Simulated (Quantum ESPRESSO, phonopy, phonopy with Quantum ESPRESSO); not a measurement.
Records of electronic-structure calculations.

## Grüneisen parameters and expansion of GaP (F-43m)

It takes space group F-43m (No. 216, cubic). Conventional cell: a = 5.393 Å, b = 5.393 Å, c = 5.393 Å, α = 90.00°, β = 90.00°, γ = 90.00°. Nearest to Ga lie 4 P at 2.34 Å. P has 4 Ga at 2.34 Å nearest. Farther neighbours are not listed.

* method: DFT LDA, scalar-relativistic, plane waves, GBRV ultrasoft pseudopotentials
* program: Quantum ESPRESSO 7.5, phonopy with Quantum ESPRESSO 4.10.0 / 7.5 and phonopy 4.10.0
* settings of one run: cutoff 34 Ry, 6×6×6 k-mesh, fixed occupations, 2×2×2 supercell, supercell k mesh 3×3×3, displacement 0.02 Å
* notes: The printed pressures lie 0.10 GPa below −dE/dV of the same runs on average, in a series that spans 6.9 GPa: energy and stress disagree, as they do when the basis is incomplete, so the pressures are not converged.
* volume expansion coefficient at 300 K: 11.56 1e-6/K
* isothermal bulk modulus at 300 K: 86.42 GPa
* C_P at 300 K: 21.78 J/mol-atom/K
* Grüneisen parameter at 300 K: 0.546
* mean mode Grüneisen parameter at 300 K: 0.522

Near room temperature GaP expands by 11.6 × 10⁻⁶/K in volume by LDA, with C_P = 21.8 J/(mol K) per mole of atoms and B_T = 86.4 GPa. The q-mesh is coarse, and the expansion can converge slowly with it.

Wall times in the study that this comes from, which may hold more runs than are used here (LDA, GaP, cutoff 34 Ry), on shared hosts:

| program | run | atoms | k-mesh | supercell | hardware | runs | wall time |
| --- | --- | --- | --- | --- | --- | --- | --- |
| Quantum ESPRESSO's pw.x | SCF | 2 | 6×6×6 | – | 4 MPI ranks of Intel Xeon Platinum 8375C at 2.90GHz (Ice Lake) | 1 | 2.8 s |
| Quantum ESPRESSO's pw.x | cell relaxation | 2 | 8×8×8 | – | 4 MPI ranks of Intel Xeon Platinum 8375C at 2.90GHz (Ice Lake) | 1 | 15 s |
| Quantum ESPRESSO's pw.x | SCF | 2 | 8×8×8 | – | 4 MPI ranks of Intel Xeon Platinum 8375C at 2.90GHz (Ice Lake) | 6 | 5 to 8.1 s each |
| Quantum ESPRESSO's ph.x | phonons by linear response | 2 | 8×8×8 | – | 4 MPI ranks of Intel Xeon Platinum 8375C at 2.90GHz (Ice Lake) | 6 | 63 to 80 s each |
| Quantum ESPRESSO's pw.x | SCF | 16 in the unit cell | 3×3×3 | 2×2×2 | 2 MPI ranks of Intel Xeon Platinum 8375C at 2.90GHz (Ice Lake) | 7 | 2.3 to 3.1 min each |

Each time is that of one step. Some steps read the files of earlier runs, which need not all be listed here.

[Hosts, paths, dates, database ids (printed as entryN), source tags and the programs' standing remarks are cut or masked in the printed files.]

[A step with changed settings may run another functional than the one named; its input shows which.]
